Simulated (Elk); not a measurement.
## Magnetic state of KTiS2 from several starts

Aim: find out whether KTiS2 carries moments, and which collinear order costs least.

Program: Elk 11.2.3 (patched build). Level of theory: PBE with U = 2.70 eV, J = 0.90 eV on Ti d; all-electron APW+lo, Dirac cores, scalar-relativistic bands. Results are calculated unless marked as measured.

## (1) The structure

It takes space group R-3m (No. 166, trigonal). The conventional cell has a = 3.663 Å, b = 3.663 Å, c = 21.891 Å, α = 90.00°, β = 90.00°, γ = 120.00°. K has 6 S at 3.10 Å nearest. Nearest to Ti lie 6 S at 2.52 Å. S has 3 Ti at 2.52 Å and 3 K at 3.10 Å nearest. Farther neighbours and most contacts between anions are not listed.

Coordinates:

```cif
data_structure
_symmetry_space_group_name_H-M 'P 1'
_symmetry_Int_Tables_number 1
_cell_length_a 7.5971
_cell_length_b 7.5971
_cell_length_c 7.5971
_cell_angle_alpha 27.897
_cell_angle_beta 27.897
_cell_angle_gamma 27.897
_cell_volume 84.77
loop_
_atom_site_label
_atom_site_type_symbol
_atom_site_fract_x
_atom_site_fract_y
_atom_site_fract_z
_atom_site_occupancy
K1 K 0.50000 0.50000 0.50000 1
Ti2 Ti 0.00000 0.00000 0.00000 1
S3 S 0.72947 0.72947 0.72947 1
S4 S 0.27053 0.27053 0.27053 1
```

The cell comes from a database of computed structures and need not be the stable phase.

## (2) Start 1: ferro +

Parallel moments need no larger cell; this start tests for a ferromagnetic state only. A Hubbard term is added for the open shell, at a value in common use.

The last three numbers of an atom's line are a seed field in its sphere. It points against the wanted moment and shrinks by the factor reducebf each loop.

elk.in reads:

```
tasks
  0
  33
  73

xctype
  20

rgkmax
  7.0

nempty
  12

swidth
  0.002

reducebf
  0.6

epsengy
  1e-05

maxscl
  100

lmaxi
  2

spinpol
  .true.

sppath
  './'

avec
  3.46061378413 1.99798629970 13.78908614460
  -3.46061378413 1.99798629970 13.78908614460
  0.00000000000 -3.99597259960 13.78908614460

atoms
  3
  'K.in'
  1
  0.5000000000 0.5000000000 0.5000000000   0.000000 0.000000 0.000000
  'Ti.in'
  1
  0.0000000000 0.0000000000 0.0000000000   0.000000 0.000000 -0.075000
  'S.in'
  2
  0.7294740000 0.7294740000 0.7294740000   0.000000 0.000000 0.000000
  0.2705260000 0.2705260000 0.2705260000   0.000000 0.000000 0.000000

ngridk
  6 6 6

dft+u
  1 1
  2 2 0.099223 0.033074

plot3d
  0 0 0
  1 0 0
  0 1 0
  0 0 1
  38 38 38
```

Run with:

```bash
> OMP_NUM_THREADS=2 elk
```

Numbers of over 12 decimals in the logs are rounded to 6 here.

The log of the run:

```text
Warning(gndstate): forces or DFT+U at lmaxo under 8 : 6
  [figures from our tests cut]: type lmaxo 8 and lmaxapw 10

--- INFO.OUT ---
┌─────────────────────────┐
│ Elk code version 11.2.3 │
└─────────────────────────┘

All units are atomic (Hartree, Bohr, etc.)

┌─────────────────────────────────────────────────┐
│ Ground-state run starting from atomic densities │
└─────────────────────────────────────────────────┘

Lattice vectors :
   3.460613784       1.997986300       13.78908614
  -3.460613784       1.997986300       13.78908614
   0.000000000      -3.995972600       13.78908614

Reciprocal lattice vectors :
  0.9078137144      0.5241264924      0.1518878830
 -0.9078137144      0.5241264924      0.1518878830
 -0.1229065735E-16  -1.048252985      0.1518878830

Unit cell volume      :    572.0478720
Brillouin zone volume :   0.4336179288

Muffin-tin inner radius fraction :   0.1000000000E-01

Nuclei treated as point charges

Species : 1 (K)
 parameters loaded from : K.in
 name : potassium
 nuclear charge    :   -19.00000000
 electronic charge :    19.00000000
 atomic mass :    71271.84090
 muffin-tin radius :    2.400000000
 number of radial points in muffin-tin :    993
 inner part over the whole radius :   0.9891652203E-02
 number on inner part of muffin-tin    :    697
 approximate nuclear radius :   0.6514746337E-04
 number of mesh points to nuclear radius :    319
 atomic positions (lattice), magnetic fields (Cartesian) :
  1 :   0.00000000  0.00000000  0.00000000    0.00000000  0.00000000  0.00000000

Species : 2 (Ti)
 parameters loaded from : Ti.in
 name : titanium
 nuclear charge    :   -22.00000000
 electronic charge :    22.00000000
 atomic mass :    87256.20317
 muffin-tin radius :    2.400000000
 number of radial points in muffin-tin :    993
 inner part over the whole radius :   0.9985722337E-02
 number on inner part of muffin-tin    :    699
 approximate nuclear radius :   0.6805665174E-04
 number of mesh points to nuclear radius :    325
 atomic positions (lattice), magnetic fields (Cartesian) :
  1 :   0.50000000  0.50000000  0.50000000    0.00000000  0.00000000 -0.07500000

Species : 3 (S)
 parameters loaded from : S.in
 name : sulphur
 nuclear charge    :   -16.00000000
 electronic charge :    16.00000000
 atomic mass :    58450.91931
 muffin-tin radius :    2.200000000
 number of radial points in muffin-tin :    793
 inner part over the whole radius :   0.9890556315E-02
 number on inner part of muffin-tin    :    554
 approximate nuclear radius :   0.6195814986E-04
 number of mesh points to nuclear radius :    251
 atomic positions (lattice), magnetic fields (Cartesian) :
  1 :   0.22947400  0.22947400  0.22947400    0.00000000  0.00000000  0.00000000
  2 :  -0.22947400 -0.22947400 -0.22947400    0.00000000  0.00000000  0.00000000

Total number of atoms per unit cell :    4
Total muffin-tin volume :    205.0161478
 ratio of muffin-tin to unit cell volume :   0.3583898443

Spin treatment :
 spin-polarised
 global magnetic field (Cartesian) :    0.000000000       0.000000000       0.000000000
 collinear magnetisation in z-direction

Number of Bravais lattice symmetries :   12
Number of crystal symmetries         :   12
Crystal has inversion symmetry
Real symmetric eigensolver will be used

k-point grid :      6     6     6
k-point offset :    0.000000000       0.000000000       0.000000000
k-point set is reduced with full crystal symmetry group
Total number of k-points :       32

Muffin-tin radius times maximum |G+k| :    7.000000000
 using average radius
Maximum |G+k| for APW functions       :    3.043478261
Maximum (1/2)|G+k|²                   :    4.631379962
Maximum |G| for potential and density :    12.00000000
Constant for pseudocharge density :    7
 order of it for each species :   14  14  14
 order of it for pair densities of each species (exact exchange by exxq0 0: 14) :   11  11   8
Radial integration step length :    1

G-vector grid sizes :     56    56    56
Number of G-vectors :    16703

Maximum angular momentum used for
 APW functions            :    8
 outer part of muffin-tin :    6
 inner part of muffin-tin :    2

Total nuclear charge    :   -73.00000000
Total core charge       :    40.00000000
Total valence charge    :    33.00000000
Total excess charge     :    0.000000000
Total electronic charge :    73.00000000

Effective Wigner radius, rₛ :    1.232178524

Number of empty states         :     48
Total number of valence states :    130
Total number of core states    :     40

Third-order local-orbitals added for an l without core states : T
Total number of local-orbitals :     36

Exchange-correlation functional :     20     0     0
 Perdew-Burke-Ernzerhof, Phys. Rev. Lett. 77, 3865 (1996)
 gradient requirement :    1
 generalised gradient approximation (GGA)

DFT+U calculation
 fully localised limit (FLL)
 see Phys. Rev. B 52, R5467 (1995)
 species : 2 (Ti), l = 2, U =   0.09922300, J =   0.03307400

Smearing type :    3
 Fermi-Dirac
Smearing width :   0.2000000000E-02
Effective electronic temperature (K) :    631.5500496

Mixing type :    3
 Broyden mixing, J. Phys. A: Math. Gen. 17, L317 (1984)

Kohn-Sham potential initialised from atomic data

┌──────────────────────────────┐
│ Self-consistent loop started │
└──────────────────────────────┘

┌─────────────────┐
│ Loop number : 1 │
└─────────────────┘

Energies :
 Fermi                       :     0.111644
 sum of occupied eigenvalues :     -1300.7196439520
 electron kinetic            :      2269.0340812063
 core electron kinetic       :      2140.3574013757
 Coulomb                     :     -4397.3792177494
 Coulomb potential           :     -3400.5272955861
 nuclear-nuclear             :     -347.76765101476
 electron-nuclear            :     -4707.5894763769
 Hartree                     :      657.97790964225
 Madelung                    :     -2697.1155699563
 xc potential                :     -169.19723292441
 xc effective B-field        :    -0.16360120822961E-01
 external B-field            :      0.000000
 exchange                    :     -123.97365900644
 correlation                 :     -2.974953
 DFT+U                       :     0.10693589843763E-01
 electron entropic           :    -0.56009754987660E-03
 total energy                :     -2255.2836154892
 (external B-field energy excluded from total)

Density of states at Fermi energy :    40.33504231
 (states/Hartree/unit cell)

Estimated indirect band gap :   0.3205742286E-02
 from k-point 9 to k-point 13
Estimated direct band gap   :   0.5171922970E-02
 at k-point 31

Charges :
 core                        :    40.00000000
 valence                     :    33.00000000
 interstitial                :    5.911593489
[...]
Moments :
 interstitial                :   0.2062830316
 muffin-tins
  species : 1 (K)
   atom 1                    :   0.1103721182E-02
  species : 2 (Ti)
   atom 1                    :   0.8061691824
  species : 3 (S)
   atom 1                    :  -0.1903373091E-01
   atom 2                    :  -0.1903373091E-01
 total in muffin-tins        :   0.7692054417
 total moment                :   0.9754884733

┌─────────────────┐
│ Loop number : 2 │
└─────────────────┘

Energies :
 Fermi                       :     0.121966
 sum of occupied eigenvalues :     -1300.6414239133
 electron kinetic            :      2270.0593235775
 core electron kinetic       :      2140.8736186909
 Coulomb                     :     -4397.2328042131
 Coulomb potential           :     -3401.0721582249
 nuclear-nuclear             :     -347.76765101476
 electron-nuclear            :     -4706.7388104470
 Hartree                     :      657.27365724868
 Madelung                    :     -2696.6967251007
 xc potential                :     -169.60078706018
 xc effective B-field        :    -0.16303641842125E-01
 external B-field            :      0.000000
 exchange                    :     -123.95156398623
 correlation                 :     -2.974283
 DFT+U                       :     0.97782945882454E-02
 electron entropic           :    -0.53721761144050E-03
 total energy                :     -2254.0900867054
 (external B-field energy excluded from total)

Density of states at Fermi energy :    39.40831240
 (states/Hartree/unit cell)

Estimated indirect band gap :   0.2425084389E-02
 from k-point 9 to k-point 31
Estimated direct band gap   :   0.3465818742E-02
 at k-point 31

Charges :
 core                        :    40.00000000
 valence                     :    33.00000000
 interstitial                :    5.940066675
 muffin-tins (core leakage)
  species : 1 (K)
   atom 1                    :    17.57175074     ( -0.1019187295E-06)
  species : 2 (Ti)
   atom 1                    :    19.79665813     ( -0.2204153464E-06)
  species : 3 (S)
   atom 1                    :    14.84576222     (  0.6975258332E-04)
   atom 2                    :    14.84576222     (  0.6975258332E-04)
 total in muffin-tins        :    67.05993332
 total calculated charge     :    72.99869568
 total charge                :    73.00000000
 error                       :   0.1304322689E-02

Moments :
 interstitial                :   0.2316842270
 muffin-tins
  species : 1 (K)
   atom 1                    :   0.2200325448E-02
  species : 2 (Ti)
   atom 1                    :   0.7872592806
  species : 3 (S)
   atom 1                    :  -0.1264869637E-01
   atom 2                    :  -0.1264869637E-01
 total in muffin-tins        :   0.7641622133
 total moment                :   0.9958464402

RMS change in Kohn-Sham potential (target) :    2.930966137     (  0.1000000000E-05)
Absolute change in total energy (target)   :    1.193528784     (  0.1000000000E-04)

[... loops 3 to 22 left out ...]

┌──────────────────┐
│ Loop number : 23 │
└──────────────────┘

Energies :
 Fermi                       :     0.210360
 sum of occupied eigenvalues :     -1293.2690317639
 electron kinetic            :      2270.2473399790
 core electron kinetic       :      2139.6951809341
 Coulomb                     :     -4397.7398730625
 Coulomb potential           :     -3399.1575080060
 nuclear-nuclear             :     -347.76765101476
 electron-nuclear            :     -4709.6314538833
 Hartree                     :      659.65923183556
 Madelung                    :     -2698.1611190595
 xc potential                :     -164.33832871729
 xc effective B-field        :    -0.20534900622699E-01
 external B-field            :      0.000000
 exchange                    :     -124.03273187746
 correlation                 :     -2.978571
 DFT+U                       :     0.17421711983278E-01
 electron entropic           :    -0.69165649508679E-03
 total energy                :     -2254.4871061286
 (external B-field energy excluded from total)

Density of states at Fermi energy :    54.33832448
 (states/Hartree/unit cell)

Estimated indirect band gap :   0.2884953692E-03
 from k-point 5 to k-point 28
Estimated direct band gap   :   0.8141088597E-02
 at k-point 31

Charges :
 core                        :    40.00000000
 valence                     :    33.00000000
 interstitial                :    5.960056679
 muffin-tins (core leakage)
  species : 1 (K)
   atom 1                    :    17.63147757     ( -0.1013974753E-06)
  species : 2 (Ti)
   atom 1                    :    20.20218978     ( -0.2204359149E-06)
  species : 3 (S)
   atom 1                    :    14.60313799     (  0.7074685693E-04)
   atom 2                    :    14.60313799     (  0.7074685693E-04)
 total in muffin-tins        :    67.03994332
 total calculated charge     :    72.99868378
 total charge                :    73.00000000
 error                       :   0.1316216343E-02

Moments :
 interstitial                :   0.2109844742
 muffin-tins
  species : 1 (K)
   atom 1                    :   0.1774121836E-02
  species : 2 (Ti)
   atom 1                    :   0.8339962641
  species : 3 (S)
   atom 1                    :  -0.2336353711E-01
   atom 2                    :  -0.2336353711E-01
 total in muffin-tins        :   0.7890433118
 total moment                :    1.000027786

RMS change in Kohn-Sham potential (target) :   0.1986707903E-06 (  0.1000000000E-05)
Absolute change in total energy (target)   :   0.5588238764E-05 (  0.1000000000E-04)

Convergence targets achieved

┌──────────────────┐
│ Loop number : 24 │
└──────────────────┘

Energies :
 Fermi                       :     0.210360
 sum of occupied eigenvalues :     -1293.2690270480
 electron kinetic            :      2270.2473428227
 core electron kinetic       :      2139.6951846565
 Coulomb                     :     -4397.7398708724
 Coulomb potential           :     -3399.1575070944
 nuclear-nuclear             :     -347.76765101476
 electron-nuclear            :     -4709.6314504031
 Hartree                     :      659.65923054546
 Madelung                    :     -2698.1611173252
 xc potential                :     -164.33832778536
 xc effective B-field        :    -0.20534998058920E-01
 external B-field            :      0.000000
 exchange                    :     -124.03273196681
 correlation                 :     -2.978571
 DFT+U                       :     0.17421800614125E-01
 electron entropic           :    -0.69166433833206E-03
 total energy                :     -2254.4871010833
 (external B-field energy excluded from total)

Density of states at Fermi energy :    54.33907641
 (states/Hartree/unit cell)

Estimated indirect band gap :   0.2884928346E-03
 from k-point 5 to k-point 28
Estimated direct band gap   :   0.8141021558E-02
 at k-point 31

Charges :
 core                        :    40.00000000
 valence                     :    33.00000000
 interstitial                :    5.960056420
 muffin-tins (core leakage)
  species : 1 (K)
   atom 1                    :    17.63147759     ( -0.1013978519E-06)
  species : 2 (Ti)
   atom 1                    :    20.20218971     ( -0.2204351812E-06)
  species : 3 (S)
   atom 1                    :    14.60313814     (  0.7074685955E-04)
   atom 2                    :    14.60313814     (  0.7074685955E-04)
 total in muffin-tins        :    67.03994358
 total calculated charge     :    72.99868378
 total charge                :    73.00000000
 error                       :   0.1316216600E-02

Moments :
 interstitial                :   0.2109834918
 muffin-tins
  species : 1 (K)
   atom 1                    :   0.1774136873E-02
  species : 2 (Ti)
   atom 1                    :   0.8339978064
  species : 3 (S)
   atom 1                    :  -0.2336382909E-01
   atom 2                    :  -0.2336382909E-01
 total in muffin-tins        :   0.7890442851
 total moment                :    1.000027777

┌──────────────────────────────┐
│ Self-consistent loop stopped │
└──────────────────────────────┘

Warning : forces or DFT+U at lmaxo under 8 : 6

Wrote STATE.OUT
```

Elapsed: 3.9 min, on 2 threads of Arm Neoverse V2, shared host; peak memory 0.19 GiB.

Spin moment in the muffin-tin sphere by atom:

| atom | spin moment in the muffin-tin sphere (μB) |
| --- | --- |
| K1 | 0.002 |
| Ti2 | 0.834 |
| S3 | -0.023 |
| S4 | -0.023 |

Read from the output:

```
density of states at the Fermi level : 1.997 states/eV/cell
moment between the spheres           : 0.2110 μB
magnetization                        : 1.000 μB
final state                          : ferromagnetic
```

After 24 cycles the largest moment stands at 0.834 μB.

(Part 1 of 2 ends here.)

[Logs and program files are shortened in this print: banners, set-up blocks, solver, clock and traceback lines can be left out without a mark of their own.]

[Logs are printed without paths, hosts, clocks, repeated set-up lines and the standing remarks that a program may print on its own settings, such as how far it seeks lower states.]

[Hosts, paths, dates, database ids (printed as entryN), source tags and the programs' standing remarks are cut or masked in the printed files.]

[Where a cell is said to come from a database of computed structures, the database is the Materials Project.]
